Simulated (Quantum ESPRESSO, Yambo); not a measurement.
# Excitons of PbI2 (P-3m1) on ever denser meshes, part 4 of 4

Aim: the absorption spectrum of PbI2 (P-3m1) with electron-hole interaction, and what each part of the kernel does.

Quantum ESPRESSO 7.5 and Yambo 5.3.0; PBE and many-body steps on it, plane waves. Known limits of the many-body steps: not at the basis limit; no spin-orbit coupling; coarse k mesh; bindings not settled in the k mesh.

So far. Step 16 (Triplet (no exchange term)): The lowest triplet lies at 2.783 eV; without spin-orbit coupling triplets are dark, so no spectrum is read. Step 17 (Empty states on the mesh, 9×9×6 mesh, 65 bands): On this mesh the gap is 2.224 eV.

## (19) k mesh (9×9×6)

This step: Bethe-Salpeter equation on PBE with a scissors shift, plane waves, norm-conserving pseudopotentials.

File bse12.in:

```
optics
bss
bse
em1s
dipoles
rim_cut
RandQpts= 1000000
RandGvec= 1 RL
Chimod= "HARTREE"
BSKmod= "SEX"
BSEmod= "resonant"
BSSmod= "d"
BSENGexx= 20 Ry
BSENGBlk= 4 Ry
% BSEQptR
 1 | 1 |
%
% BSEBands
 34 | 38 |
%
% BEnRange
 0 | 5 | eV
%
% BDmRange
 0.1 | 0.1 | eV
%
BEnSteps= 101
% BLongDir
 1 | 0 | 0 |
%
% BndsRnXs
 23 | 65 |
%
NGsBlkXs= 4 Ry
% LongDrXs
 1 | 1 | 1 |
%
% KfnQP_E
 0.828 | 1.0 | 1.0 |
%
WRbsWF
FFTGvecs= 34 Ry
```

Run with:

```bash
OMP_NUM_THREADS=1 mpirun -n 4 yambo -F bse12.in -J bse12 -C bse12 > bse12.log
```

The log of the run:

```text
 Yambo, version 5.3.0

 [02] CORE Variables Setup
 =========================

  [... cell, symmetries and grids as in the set-up ...]

  [02.05] Energies & Occupations
  ==============================

  [X] === General ===
  [X] Electronic Temperature                        :  0.000000  0.000000 [eV K]
  [X] Bosonic    Temperature                        :  0.000000  0.000000 [eV K]
  [X] Finite Temperature mode                       : no
  [X] El. density                                   :  0.57432E+24 [cm-3]
[...]
[08.01.04] Independent Particles properties @q1
   ===============================================

   ==========================================================

   [BSE] Exchange components :  1279
   [BSE] Correlation components :   123   615

    [08.01.05.01] Screened interaction header I/O
    =============================================

    [08.01.05.02] Main kernel loop
    ==============================

    [08.01.05.03] Wave-Function Phases
    ==================================

    [BSE] WF phases found       :  73.89785 [o/o]

   [08.01.06] BSE solver(s) @q1
   ============================

   [08.01.07] Diago Solver @q1
   ===========================

 [11] Game Over & Game summary
```

Hardware: 4 MPI ranks of Arm Neoverse V2, shared host.

Numbers from this step:

```
transitions in the window                                      : 2916
direct gap of the transition levels                            : 3.052 eV
lowest state                                                   : 2.882 eV
first strong exciton (over a fiftieth of the strongest listed) : 3.300 eV
binding of the lowest state below the direct gap               : 0.1705 eV
Coulomb term of one mesh cell                                  : 0.1829 eV
```

The binding is 0.93 times the screened Coulomb term of one mesh cell (0.18 eV), so it is not shown settled.

The lowest state lies at 2.882 eV, 0.171 eV under the direct gap.

The window of bands is narrower than in the first exciton run, so this row is not like for like with it.

The program warns that the window of bands cuts a degenerate level, which breaks the symmetry of states and spectrum.

## (20) Triplet (no exchange term)

bse13.in, as its differences from bse12.in of step 19:

```diff
@@ -12,3 +12,3 @@
 BSSmod= "d"
-BSENGexx= 20 Ry
+BSENGexx= 1 RL
 BSENGBlk= 4 Ry
```

Run with:

```bash
OMP_NUM_THREADS=1 mpirun -n 4 yambo -F bse13.in -J bse13,bse12_W -C bse13 > bse13.log
```

The log of the run:

```text
 Yambo, version 5.3.0

 [02] CORE Variables Setup
 =========================

  [... cell, symmetries and grids as in the set-up ...]

  [02.05] Energies & Occupations
  ==============================

  [X] === General ===
  [X] Electronic Temperature                        :  0.000000  0.000000 [eV K]
  [X] Bosonic    Temperature                        :  0.000000  0.000000 [eV K]
  [X] Finite Temperature mode                       : no
  [X] El. density                                   :  0.57432E+24 [cm-3]
[...]
[06] Dipoles
 ============

  [06.01] Setup: observables and procedures
  =========================================

  [WARNING] [r,Vnl^pseudo] included in position and velocity dipoles.

  [WARNING] In case H contains other non local terms, these are neglected

 [07] Static Dielectric Matrix
 =============================

    [08.01.05.02] Main kernel loop
    ==============================

    [08.01.05.03] Wave-Function Phases
    ==================================

    [BSE] WF phases found       :  73.89785 [o/o]

   [08.01.06] BSE solver(s) @q1
   ============================

   [08.01.07] Diago Solver @q1
   ===========================

 [11] Game Over & Game summary
```

The lowest triplet lies at 2.867 eV; without spin-orbit coupling triplets are dark, so no spectrum is read.

The program warns that the window of bands cuts a degenerate level, which breaks the symmetry of states and spectrum.

## (21) Empty states on the mesh, 12×12×8 mesh, 65 bands

This step: Quantum ESPRESSO 7.5; DFT, PBE, plane waves, norm-conserving pseudopotentials.

File pw.in:

```
&control
  calculation = 'nscf'
  prefix = 'x'
  outdir = 'o'
  pseudo_dir = 'pseudo'
/
&system
  ibrav = 0
  nat = 3
  ntyp = 2
  ecutwfc = 76.0
  nbnd = 65
  force_symmorphic = .true.
/
&electrons
  conv_thr = 1e-9
  electron_maxstep = 80
  diago_full_acc = .true.
  diago_thr_init = 5e-6
/
ATOMIC_SPECIES
  Pb 207.2 Pb.upf
  I 126.9 I.upf
CELL_PARAMETERS angstrom
  4.5550000000 0.0000000000 0.0000000000
  -2.2775000000 3.9447457142 0.0000000000
  0.0000000000 0.0000000000 6.9770000000
ATOMIC_POSITIONS crystal
  Pb 0.0000000000 0.0000000000 0.0000000000
  I 0.3333333333 0.6666666667 0.2650000000
  I 0.6666666667 0.3333333333 0.7350000000
K_POINTS automatic
  12 12 8 0 0 0
```

Run with:

```bash
OMP_NUM_THREADS=1 mpirun -n 4 pw.x -nk 4 -in pw.in > pw.out
```

The log of the run:

```text
[banner, memory and clock lines left out]
Program PWSCF v.7.5 starts

     Atomic positions and unit cell read from directory:
     o/x.save/

     Message from routine setup:
     using ibrav=0 with symmetry is DISCOURAGED, use correct ibrav instead

     G-vector sticks info

     bravais-lattice index     =            0
     lattice parameter (alat)  =       8.6077  a.u.
     unit-cell volume          =     846.0046 (a.u.)^3
     number of atoms/cell      =            3
     number of atomic types    =            2
     number of electrons       =        72.00
[...]
3        I      tau(   3) = (   0.5000000   0.2886751   1.1258167  )

     number of k points=   131

     Number of k-points >= 100: set verbosity='high' to print them.

     Dense  grid:    75703 G-vectors     FFT dimensions: (  48,  48,  75)

     The potential is recalculated from file :
     o/x.save/charge-density

     Starting wfcs are   39 randomized atomic wfcs +   26 random wfcs

     Band Structure Calculation

     End of band structure calculation

     Number of k-points >= 100: set verbosity='high' to print the bands.

     highest occupied, lowest unoccupied level (ev):     6.5136    8.7378

     XML data file, pseudopotentials, collected wavefunctions
```

Elapsed: 2.1 min, on 4 MPI ranks; peak memory 0.51 GiB.

Numbers from this step:

* gap: 2.224 eV
* k of the valence top: 0, 0, -0.5
* k of the conduction bottom: 0, 0, -0.5
* least direct gap: 2.224 eV
* k points computed: 131
* lowest point of the top converged band, above the valence top: 18.39 eV

On this mesh the gap is 2.224 eV.

## (22) Conversion and set-up

This step: Yambo 5.3.0; conversion and set-up on PBE, plane waves, norm-conserving pseudopotentials.

Run with:

```bash
(cd o/x.save; p2y > p2y.log; mv SAVE ../..); yambo > setup.log
```

The log of the run:

```text
 Yambo, version 5.3.0

 [02] CORE Variables Setup
 =========================

  [02.01] Unit cells
  ==================

  Cell kind             :  HCP
  Atoms in the cell     :  Pb  I
  number of Pb atoms    :  1
  number of I  atoms    :  2

  List of atomic masses
  Mass of Pb    :  207.2000
  Mass of I     :  126.9000

  List of atomic coordinates    : [cc]
  Pb1       :  0.000000  0.000000  0.000000  order 1
  I1       : -0.43039E-09   4.9697       3.4939      order 2
  I2       :  4.303851  2.484830  9.690695  order 3

[...]
BZ  Q-points                                      :  1152

 K/Q-points units:
 rlu = crystal or reduced units; cc = cartesian coordinates; iku = interal k-units

 Q [  1]        [rlu]:  0.000000  0.000000  0.000000
 Q [  2]        [rlu]:  0.000000  0.000000  0.125000
 Q [  3]        [rlu]:  0.000000  0.000000  0.250000
[...]
[... 38 further rows ...]
 Q [ 49]        [rlu]:  0.083333  0.250000  0.375000
 Q [ 50]        [rlu]:  0.083333  0.250000 -0.500000

 Remaining 81 points informations can be written running with -fatlog

  [03.01] X indexes
  =================

   [03.01.01] Sigma indexes
   ========================

 [06] Game Over & Game summary
```

## (23) k mesh (12×12×8)

This step: Bethe-Salpeter equation on PBE with a scissors shift, plane waves, norm-conserving pseudopotentials.

bse15.in, as its differences from bse13.in of step 20:

```diff
@@ -12,3 +12,3 @@
 BSSmod= "d"
-BSENGexx= 1 RL
+BSENGexx= 20 Ry
 BSENGBlk= 4 Ry
@@ -18,3 +18,3 @@
 % BSEBands
- 34 | 38 |
+ 35 | 38 |
 %
```

Run with:

```bash
OMP_NUM_THREADS=1 mpirun -n 4 yambo -F bse15.in -J bse15 -C bse15 > bse15.log
```

The log of the run:

```text
 Yambo, version 5.3.0

 [02] CORE Variables Setup
 =========================

  [... cell, symmetries and grids as in the set-up ...]

  [02.05] Energies & Occupations
  ==============================

  [X] === General ===
  [X] Electronic Temperature                        :  0.000000  0.000000 [eV K]
  [X] Bosonic    Temperature                        :  0.000000  0.000000 [eV K]
  [X] Finite Temperature mode                       : no
  [X] El. density                                   :  0.57432E+24 [cm-3]
[...]
[08.01.04] Independent Particles properties @q1
   ===============================================

   ==========================================================

   [BSE] Exchange components :  1279
   [BSE] Correlation components :   123   615

    [08.01.05.01] Screened interaction header I/O
    =============================================

    [08.01.05.02] Main kernel loop
    ==============================

    [08.01.05.03] Wave-Function Phases
    ==================================

    [BSE] WF phases found       :  82.14059 [o/o]

   [08.01.06] BSE solver(s) @q1
   ============================

   [08.01.07] Diago Solver @q1
   ===========================

 [11] Game Over & Game summary
```

Numbers from this step:

| Item | Value |
| --- | --- |
| transitions in the window | 4608 |
| direct gap of the transition levels | 3.052 eV |
| lowest state | 2.916 eV |
| first strong exciton (over a fiftieth of the strongest listed) | 3.221 eV |
| binding of the lowest state below the direct gap | 0.1366 eV |
| Coulomb term of one mesh cell | 0.1372 eV |

The binding is 1.00 times the screened Coulomb term of one mesh cell (0.14 eV), so it is not shown settled.

The lowest state lies at 2.916 eV, 0.137 eV under the direct gap.

The window of bands is narrower than in the first exciton run, so this row is not like for like with it.

The program warns that the window of bands cuts a degenerate level, which breaks the symmetry of states and spectrum.

## (24) Triplet (no exchange term)

bse16.in, as its differences from bse15.in of step 23:

```diff
@@ -12,3 +12,3 @@
 BSSmod= "d"
-BSENGexx= 20 Ry
+BSENGexx= 1 RL
 BSENGBlk= 4 Ry
```

Run with:

```bash
OMP_NUM_THREADS=1 mpirun -n 4 yambo -F bse16.in -J bse16,bse15_W -C bse16 > bse16.log
```

The log of the run:

```text
 Yambo, version 5.3.0

 [02] CORE Variables Setup
 =========================

  [... cell, symmetries and grids as in the set-up ...]

  [02.05] Energies & Occupations
  ==============================

  [X] === General ===
  [X] Electronic Temperature                        :  0.000000  0.000000 [eV K]
  [X] Bosonic    Temperature                        :  0.000000  0.000000 [eV K]
  [X] Finite Temperature mode                       : no
  [X] El. density                                   :  0.57432E+24 [cm-3]
[...]
[06] Dipoles
 ============

  [06.01] Setup: observables and procedures
  =========================================

  [WARNING] [r,Vnl^pseudo] included in position and velocity dipoles.

  [WARNING] In case H contains other non local terms, these are neglected

 [07] Static Dielectric Matrix
 =============================

    [08.01.05.02] Main kernel loop
    ==============================

    [08.01.05.03] Wave-Function Phases
    ==================================

    [BSE] WF phases found       :  82.14059 [o/o]

   [08.01.06] BSE solver(s) @q1
   ============================

   [08.01.07] Diago Solver @q1
   ===========================

 [11] Game Over & Game summary
```

Hardware: 4 MPI ranks.

The lowest triplet lies at 2.902 eV; without spin-orbit coupling triplets are dark, so no spectrum is read.

The program warns that the window of bands cuts a degenerate level, which breaks the symmetry of states and spectrum.

## (25) Spectrum in a wider window

File bse17.in:

```
optics
bss
bse
em1s
dipoles
rim_cut
RandQpts= 1000000
RandGvec= 1 RL
Chimod= "HARTREE"
BSKmod= "SEX"
BSEmod= "resonant"
BSSmod= "h"
BSENGexx= 20 Ry
BSENGBlk= 4 Ry
% BSEQptR
 1 | 1 |
%
% BSEBands
 34 | 40 |
%
% BEnRange
 0 | 8 | eV
%
% BDmRange
 0.1 | 0.1 | eV
%
BEnSteps= 161
% BLongDir
 1 | 0 | 0 |
%
% BndsRnXs
 23 | 65 |
%
NGsBlkXs= 4 Ry
% LongDrXs
 1 | 1 | 1 |
%
% KfnQP_E
 0.828 | 1.0 | 1.0 |
%
BSHayTrs= -0.02
FFTGvecs= 34 Ry
```

Run with:

```bash
OMP_NUM_THREADS=1 mpirun -n 4 yambo -F bse17.in -J bse17,bse15_W -C bse17 > bse17.log
```

The log of the run:

```text
 Yambo, version 5.3.0

 [02] CORE Variables Setup
 =========================

  [... cell, symmetries and grids as in the set-up ...]

  [02.05] Energies & Occupations
  ==============================

  [X] === General ===
  [X] Electronic Temperature                        :  0.000000  0.000000 [eV K]
  [X] Bosonic    Temperature                        :  0.000000  0.000000 [eV K]
  [X] Finite Temperature mode                       : no
  [X] El. density                                   :  0.57432E+24 [cm-3]
[...]
[08.01.06] BSE solver(s) @q1
   ============================

   [08.01.07] Haydock Solver in the optics basis @q1 using the hermitian scheme
   ============================================================================

   Accuracy (requested)      : -0.020000 [o/o]

   [WARNING] [EPS_extend] Possible inaccuracy in the EPS prolungation

   [WARNING] [EPS_extend] Possible inaccuracy in the EPS prolungation

   [WARNING] [EPS_extend] Possible inaccuracy in the EPS prolungation

   [WARNING] [EPS_extend] Possible inaccuracy in the EPS prolungation

   [WARNING] [EPS_extend] Possible inaccuracy in the EPS prolungation
   Iterations                :   52

 [11] Game Over & Game summary
```

Hardware: 4 MPI ranks.

This step gave:

```
transitions in the window           : 13824
direct gap of the transition levels : 3.052 eV
```

## (26) The runs together

| run | mesh | transitions | broadening (eV) | direct gap (eV) | lowest state (eV) | binding (eV) | mesh cell's term (eV) | tallest peak (eV) | height |
| --- | --- | --- | --- | --- | --- | --- | --- | --- | --- |
| excitons | 3×3×2 | 324 | 0.1 | 3.052 | 2.652 | 0.400 | 0.513 | 3.80 | 34.8 |
| triplet (no exchange term) | 3×3×2 | 324 | 0.1 | 3.052 | 2.564 | 0.488 | 0.513 | - | - |
| k mesh (3×3×4) | 3×3×4 | 648 | 0.1 | 3.052 | 2.687 | 0.365 | 0.420 | 3.85 | 32.7 |
| triplet (no exchange term) | 3×3×4 | 648 | 0.1 | 3.052 | 2.603 | 0.450 | 0.420 | - | - |
| k mesh (6×6×4) | 6×6×4 | 2592 | 0.1 | 3.052 | 2.811 | 0.242 | 0.273 | 3.85 | 35.4 |
| triplet (no exchange term) | 6×6×4 | 2592 | 0.1 | 3.052 | 2.783 | 0.269 | 0.273 | - | - |
| k mesh (9×9×6) | 9×9×6 | 2916 | 0.1 | 3.052 | 2.882 | 0.171 | 0.183 | 3.85 | 22.5 |
| triplet (no exchange term) | 9×9×6 | 2916 | 0.1 | 3.052 | 2.867 | 0.185 | 0.183 | - | - |
| k mesh (12×12×8) | 12×12×8 | 4608 | 0.1 | 3.052 | 2.916 | 0.137 | 0.137 | 3.95 | 18.2 |
| triplet (no exchange term) | 12×12×8 | 4608 | 0.1 | 3.052 | 2.902 | 0.151 | 0.137 | - | - |
| spectrum in a wider window | 12×12×8 | 13824 | 0.1 | 3.052 | - | - | - | 3.70 | 28.0 |

## (27) Outcome

```yaml
excitons: lowest state 2.652 eV (not settled in the k mesh)
triplet_no_exchange_term: lowest state 2.564 eV (not settled in the k mesh)
k_mesh_3x3x4: lowest state 2.687 eV (not settled in the k mesh)
triplet_no_exchange_term: lowest state 2.603 eV (not settled in the k mesh)
k_mesh_6x6x4: lowest state 2.811 eV (not settled in the k mesh)
triplet_no_exchange_term: lowest state 2.783 eV (not settled in the k mesh)
k_mesh_9x9x6: lowest state 2.882 eV (not settled in the k mesh)
triplet_no_exchange_term: lowest state 2.867 eV (not settled in the k mesh)
k_mesh_12x12x8: lowest state 2.916 eV (not settled in the k mesh)
triplet_no_exchange_term: lowest state 2.902 eV (not settled in the k mesh)
```

What this shows: On the 3×3×2 mesh the lowest exciton lies at 2.652 eV, 0.400 eV below the direct gap; one cell of the mesh carries a screened Coulomb term of 0.51 eV by a cubic estimate, rough for this lattice, so this binding is not shown settled. That state is dark or weak; the first strong one lies at 3.278 eV. Bindings below are those of the lowest state. Triplet (no exchange term), against «excitons (3×3×2)»: the lowest state moves by −0.088 eV (keys changed: BSENGexx). Triplets are dark. k mesh (3×3×4), against «excitons (3×3×2)»: the lowest state moves by +0.035 eV. Triplet (no exchange term), against «k mesh (3×3×4)»: the lowest state moves by −0.084 eV (keys changed: BSENGexx). Triplets are dark. k mesh (6×6×4), against «k mesh (3×3×4)»: the lowest state moves by +0.124 eV. Triplet (no exchange term), against «k mesh (6×6×4)»: the lowest state moves by −0.027 eV (keys changed: BSENGexx). Triplets are dark. k mesh (9×9×6), against «k mesh (6×6×4)»: the lowest state moves by +0.071 eV (keys changed: BSEBands, the mesh and the band window). Triplet (no exchange term), against «k mesh (9×9×6)»: the lowest state moves by −0.015 eV (keys changed: BSENGexx). Triplets are dark. k mesh (12×12×8), against «k mesh (9×9×6)»: the lowest state moves by +0.034 eV (keys changed: BSEBands, the mesh and the band window). Triplet (no exchange term), against «k mesh (12×12×8)»: the lowest state moves by −0.014 eV (keys changed: BSENGexx). Triplets are dark. A rigid shift treats all transitions alike. In the G0W0 table the openings from the upper filled bands to the empty bands at the same k run from +0.83 to +1.19 eV (median +1.03), where the shift is +0.83 eV, so peaks stand off by such differences. Lines within a few meV of each other can be one level split by numerical noise, or distinct levels. Screening is static and electronic alone, and only transitions inside the band window count. The 3×3×2 mesh is coarse for this cell, which bears on the long-range parts of exchange and screening. Where an edge is built on 6p states of lead, bismuth or thallium, scalar-relativistic gaps usually stand too wide, by a few tenths to over one eV. The many-body steps are scalar-relativistic: spin-orbit coupling is not in them.

[Paths, hosts, dates, memory and timing lines, banners, echoed tables and standing remarks are left out of the program output.]

[Logs are printed without paths, hosts, clocks, repeated set-up lines and the standing remarks that a program may print on its own settings, such as how far it seeks lower states.]

[Runs of the session that timed out or met a known fault of the program may be left out.]

[Hosts, paths, dates, database ids (printed as entryN), source tags and the programs' standing remarks are cut or masked in the printed files.]
